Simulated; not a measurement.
## What other settings do to the phonons of TmH2 (R-3m)

Wanted: the effect of changed and faulty phonon settings on TmH2 (R-3m).

Program: an electronic-structure code. Level of theory: DFT PBEsol, scalar-relativistic, plane waves, PAW. Results are calculated unless marked as measured.

Report form: the programs' logs are mostly left out.

In doubt: a part-filled 4f shell, where there is one, can sit in one of many states, so energies may not be the lowest and differences between runs may mislead; derivatives with an open 4f shell can jump between states, which bears on forces and vibrations.

### Step 1. The starting structure

The structure is cubic, space group Fm-3m (No. 225). Conventional cell: a = 5.150 Å, b = 5.150 Å, c = 5.150 Å, α = 90.00°, β = 90.00°, γ = 90.00°. Nearest to Tm lie 8 H at 2.23 Å. H has 4 Tm at 2.23 Å nearest. Farther neighbours are not listed. That group holds within 0.01 Å; judged at 0.001 Å it is R-3m (No. 166).

### Step 2. Linear response at the zone centre

The cell comes from relaxations at this level that are not shown. The zone centre comes first: it holds the modes that light can see, as far as symmetry allows. No field response is asked, since the mesh shows no gap.

input.yaml

```yaml
crystal:
  lattice:
    - [2.5745606973, 0.0, -2.5745606973]
    - [2.5745606973, -2.5745606973, 0.0]
    - [-2.5761964094, -5.1507571066, -2.5761964094]
  atoms:
    - { symbol: Tm, position: [0.5, 0.0, 0.5], spin: -1.54 }
    - { symbol: Tm, position: [0.0, 0.0, 0.0], spin: 1.54 }
    - { symbol: H, position: [0.3750658914, 0.2498682173, 0.1251976741] }
    - { symbol: H, position: [0.8750656856, 0.2498686288, 0.6251970568] }
    - { symbol: H, position: [0.1249343144, 0.7501313712, 0.3748029432] }
    - { symbol: H, position: [0.6249341086, 0.7501317827, 0.8748023259] }
kpoints:
  mp_grid: { grid: [12, 12, 12] }
hamiltonian:
  xc: pbesol
scf:
  occupations: { method: gaussian, width: 0.15 }
output:
  eigenvalues: true
  populations: true
magnetization:
  spin_polarized: true
phonons:
  method: dfpt
```

Run with:

```console
> dft run input.yaml --threads 8 --pin off --max-ram 14336MiB --backend cpu --events-out ev --progress --plain --runs-dir out
```

Elapsed: 3 min, on 8 threads of Intel Xeon Platinum 8488C (Sapphire Rapids), shared host; peak memory 5.5 GiB; 20 min of CPU time.

Numbers from this step:

```yaml
absolute_magnetization: 2.861 μB
site_moments: -1.400, 1.400, 0.001660, -0.001660, -0.001660, 0.001660 μB
volume_per_atom: 11.38 Å³
gap_on_the_k_mesh: 0 eV
sum_rule_residual_before_enforcement: 5.04e-5 eV/Å²
highest_optical_mode_at_the_zone_centre_no_lo_to_term: 1093 cm⁻¹
lowest_optical_zone_centre_mode: 76.44 cm⁻¹
```

Patterns of degenerate modes are one choice out of their space. The modes at Γ (shares of kinetic energy by element, %):

```
mode  frequency (cm⁻¹)  Tm %  H %
   1               0.0    99    1
   2               0.0    99    1
   3               0.0    99    1
   4              76.4    99    1
   5              76.4    99    1
   6             124.4   100    0
   7             898.7     1   99
   8             899.1     1   99
   9             899.1     1   99
  10             942.7     1   99
  11             942.7     1   99
  12             989.9     0  100
  13            1004.1     0  100
  14            1027.3     0  100
  15            1027.3     0  100
  16            1091.1     0  100
  17            1091.1     0  100
  18            1093.5     0  100
```

Displacements in mode 5 (76.4 cm⁻¹), the largest set to 1:
```
Tm1 -1.00  0.50  0.50
Tm2  1.00 -0.50 -0.50
H3   0.68 -0.34 -0.34
H4  -0.68  0.34  0.34
H5  -0.68  0.34  0.34
H6   0.68 -0.34 -0.34
```

Displacements in mode 18 (1093.5 cm⁻¹), the largest set to 1:
```
Tm1  0.00  0.00  0.00
Tm2  0.00  0.00  0.00
H3   1.00  1.00  1.00
H4   1.00  1.00  1.00
H5  -1.00 -1.00 -1.00
H6  -1.00 -1.00 -1.00
```

Before it was imposed, the acoustic sum rule was missed by 5.0e-5 eV/Å². Small misses are needed for a sound result but don't prove that mesh and cutoff are converged. The lowest optical mode is real, 76.4 cm⁻¹.

### Step 3. The dispersion

The mesh has a single point along some directions, so zone-edge points there are not solved. Linear response on a 1×1×2 q mesh gives force constants as far as a supercell of that size would.

Changes to input.yaml since step 2:

```diff
@@ -25 +25,9 @@
   method: dfpt
+  qmesh: [1, 1, 2]
+  temperatures: { t_max: 1000, t_step: 50 }
+  qpath:
+    path:
+      - [[0.0, 0.0, 0.0], [0.0, 0.0, -1.0], [0.50015872, 0.25007936, -1.0]]
+      - [[0.74992064, 0.49984128, -0.25007936], [0.5, 0.0, -0.5], [0.0, 0.0, 0.0], [0.74992064, 0.37496032, 0.0]]
+      - [[0.62503968, 0.37496032, -0.62503968], [0.5, 0.5, -0.5], [0.0, 0.0, 0.0]]
+    npoints: 10
```

It took 5.6 min on 8 threads; peak memory 5.8 GiB.

This step gave:

```yaml
sum_rule_residual_before_enforcement: 1.31e-4 eV/Å²
lowest_mode_on_the_q_mesh_acoustic_modes_at_gamma_apart: 55.52 cm⁻¹
highest_frequency_at_a_solved_wavevector_no_lo_to_term_at_gamma: 1093 cm⁻¹
```

Frequencies (cm⁻¹) solved at each irreducible wavevector; negative means imaginary. Frequencies by wavevector, by row:

```
q in reciprocal lattice units  star  mode 1  mode 2  mode 3  mode 4  mode 16  mode 17  mode 18
                        0 0 0     1       0       0       0    76.4     1091     1091     1094
                     0 0 -0.5     1    55.5    55.5    55.5    55.5     1064     1064     1064
```

Symmetry leaves 2 wavevectors to solve. The lowest mode among them, the acoustic zeros apart, lies at q = (0, 0, -0.5) and is real, 55.5 cm⁻¹.

### Step 4. Test: a path without a q mesh

The change under test: a path without a q mesh. Against the base run the input also has a cap on SCF iterations.

input.yaml, the sections that differ from step 3:

```yaml
scf:
  occupations: { method: gaussian, width: 0.15 }
  max_iter: 60
phonons:
  method: dfpt
  qpath: { path: [[0, 0, 0], [0.5, 0, 0]], npoints: 10 }
# crystal, kpoints, hamiltonian, output, magnetization: as in step 3
```

Wall time 0.02 s (8 threads); peak memory 0.043 GiB.

The input was rejected at the start.

The program's message: “Error: invalid value for `phonons.qpath`: set with method: dfpt but no qmesh — the dispersion is interpolated from the force constants that qmesh's solves give; without qmesh the run has at most the z …”

The fault put into the input: a path without a q mesh.

### Step 5. Test: a typed displacement of 0.0005 Å

The change under test: a typed displacement of 0.0005 Å. A short step drowns in force noise and a long one picks up anharmonic terms. Against the base run the input also has finite displacements, to which this key belongs, in place of linear response, in the unit cell.

Changes to input.yaml since step 4:

```diff
@@ -18,6 +18,4 @@
   occupations: { method: gaussian, width: 0.15 }
-  max_iter: 60
 output:
   eigenvalues: true
-  populations: true
 magnetization:
@@ -25,3 +23,4 @@
 phonons:
-  method: dfpt
-  qpath: { path: [[0, 0, 0], [0.5, 0, 0]], npoints: 10 }
+  method: fd
+  supercell: [1, 1, 1]
+  amplitude: 0.0005
```

Run time: 3.1 min. Hardware: 8 threads; peak memory 2 GiB.

This step gave:

```yaml
sum_rule_residual_before_enforcement: 1.43e-4 eV/Å²
```

Patterns of degenerate modes are one choice out of their space. Modes at Γ, with each element's share of the kinetic energy:

(Unchanged from step 2.)

With finite displacements and a typed displacement of 0.0005 Å in place of linear response, the modes at Γ move by less than 0.1 cm⁻¹.

### Step 6. Test: Fermi-Dirac smearing 0.25 eV

The change under test: Fermi-Dirac smearing 0.25 eV. Smearing changes how the states near the Fermi level or the gap screen a displacement.

input.yaml, the sections that differ from step 5:

```yaml
scf:
  occupations: { method: fermi_dirac, width: 0.25 }
output:
  eigenvalues: true
  populations: true
phonons:
  method: dfpt
  qmesh: [1, 1, 2]
  temperatures: { t_max: 1000, t_step: 50 }
  qpath:
    path:
      - [[0.0, 0.0, 0.0], [0.0, 0.0, -1.0], [0.50015872, 0.25007936, -1.0]]
      - [[0.74992064, 0.49984128, -0.25007936], [0.5, 0.0, -0.5], [0.0, 0.0, 0.0], [0.74992064, 0.37496032, 0.0]]
      - [[0.62503968, 0.37496032, -0.62503968], [0.5, 0.5, -0.5], [0.0, 0.0, 0.0]]
    npoints: 10
# crystal, kpoints, hamiltonian, magnetization: as in step 5
```

It took 3.7 min on 8 threads; peak memory 5.9 GiB.

This step gave:

```yaml
absolute_magnetization: 2.789 μB
site_moments: -1.376, 1.376, 2.55e-4, -2.55e-4, -2.55e-4, 2.55e-4 μB
sum_rule_residual_before_enforcement: 8.53e-4 eV/Å²
highest_optical_mode_at_the_zone_centre_no_lo_to_term: 1095 cm⁻¹
lowest_optical_zone_centre_mode: 74.72 cm⁻¹
lowest_mode_on_the_q_mesh_acoustic_modes_at_gamma_apart: 55.23 cm⁻¹
highest_frequency_at_a_solved_wavevector_no_lo_to_term_at_gamma: 1095 cm⁻¹
```

Frequencies (cm⁻¹) solved at each irreducible wavevector; negative means imaginary. Frequencies by wavevector, by row:

```
q in reciprocal lattice units  star  mode 1  mode 2  mode 3  mode 4  mode 16  mode 17  mode 18
                        0 0 0     1       0       0       0    74.7     1093     1093     1095
                     0 0 -0.5     1    55.2    55.2    55.2    55.2     1066     1066     1066
```

Patterns of degenerate modes are one choice out of their space. The modes at Γ (shares of kinetic energy by element, %):

```
mode  frequency (cm⁻¹)  Tm %  H %
   1               0.0    99    1
   2               0.0    99    1
   3               0.0    99    1
   4              74.7    99    1
   5              74.7    99    1
   6             124.1   100    0
   7             895.0     1   99
   8             895.0     1   99
   9             896.0     1   99
  10             938.1     1   99
  11             938.1     1   99
  12             981.4     0  100
  13            1006.5     0  100
  14            1029.3     0  100
  15            1029.3     0  100
  16            1093.4     0  100
  17            1093.4     0  100
  18            1094.9     0  100
```

With Fermi-Dirac smearing 0.25 eV the modes on the same q mesh, paired by rank, move by up to 8.5 cm⁻¹.

### Step 7. Outcome

| Quantity | Value |
| --- | --- |
| highest optical mode at the zone centre (no LO-TO term), base | 1093 cm⁻¹ |
| lowest optical zone-centre mode, base | 76.4 cm⁻¹ |
| highest optical mode at the zone centre (no LO-TO term), a typed displacement of 0.0005 Å | 1093 cm⁻¹ |
| lowest optical zone-centre mode, a typed displacement of 0.0005 Å | 76.4 cm⁻¹ |
| highest optical mode at the zone centre (no LO-TO term), Fermi-Dirac smearing 0.25 eV | 1095 cm⁻¹ |
| lowest optical zone-centre mode, Fermi-Dirac smearing 0.25 eV | 74.7 cm⁻¹ |

Of the tests that ran, the largest move (8.5 cm⁻¹) comes with Fermi-Dirac smearing 0.25 eV. With a path without a q mesh the run was refused at the start: a path without a q mesh. With finite displacements and a typed displacement of 0.0005 Å in place of linear response, the modes at Γ move by less than 0.1 cm⁻¹. With Fermi-Dirac smearing 0.25 eV the modes on the same q mesh, paired by rank, move by up to 8.5 cm⁻¹. The q mesh is too sparse to interpolate, so only the solved wavevectors are given. The magnetic order is imposed (antiferromagnetic, q = (0.5, 0.5, 0.5), in the reciprocal basis of the primitive cell) and the runs use its cell of 6 atoms, a multiple of the chemical cell, so that Γ here also holds zone-boundary modes of the chemical cell; it can lower the symmetry of the database entry. The magnetic state is the one that the run reached from its starting moments; a lower one was not ruled out. With no gap, or one that is small against the smearing, the frequencies hang on the k mesh and the smearing, most of all near Kohn anomalies. The 4f shell is treated without a U, so valence and screening may be off. Spin-orbit coupling is left out, which can matter for the heavy elements here. A phonon run warned that its eigensolver left some bands unconverged in a pass. These are harmonic frequencies at zero temperature: anharmonic shifts, linewidths and thermal expansion are left out.

[Logs are printed without paths, hosts, clocks, repeated set-up lines and the standing remarks that a program may print on its own settings, such as how far it seeks lower states.]

[Hosts, paths, dates, database ids (printed as entryN), source tags and the programs' standing remarks are cut or masked in the printed files.]
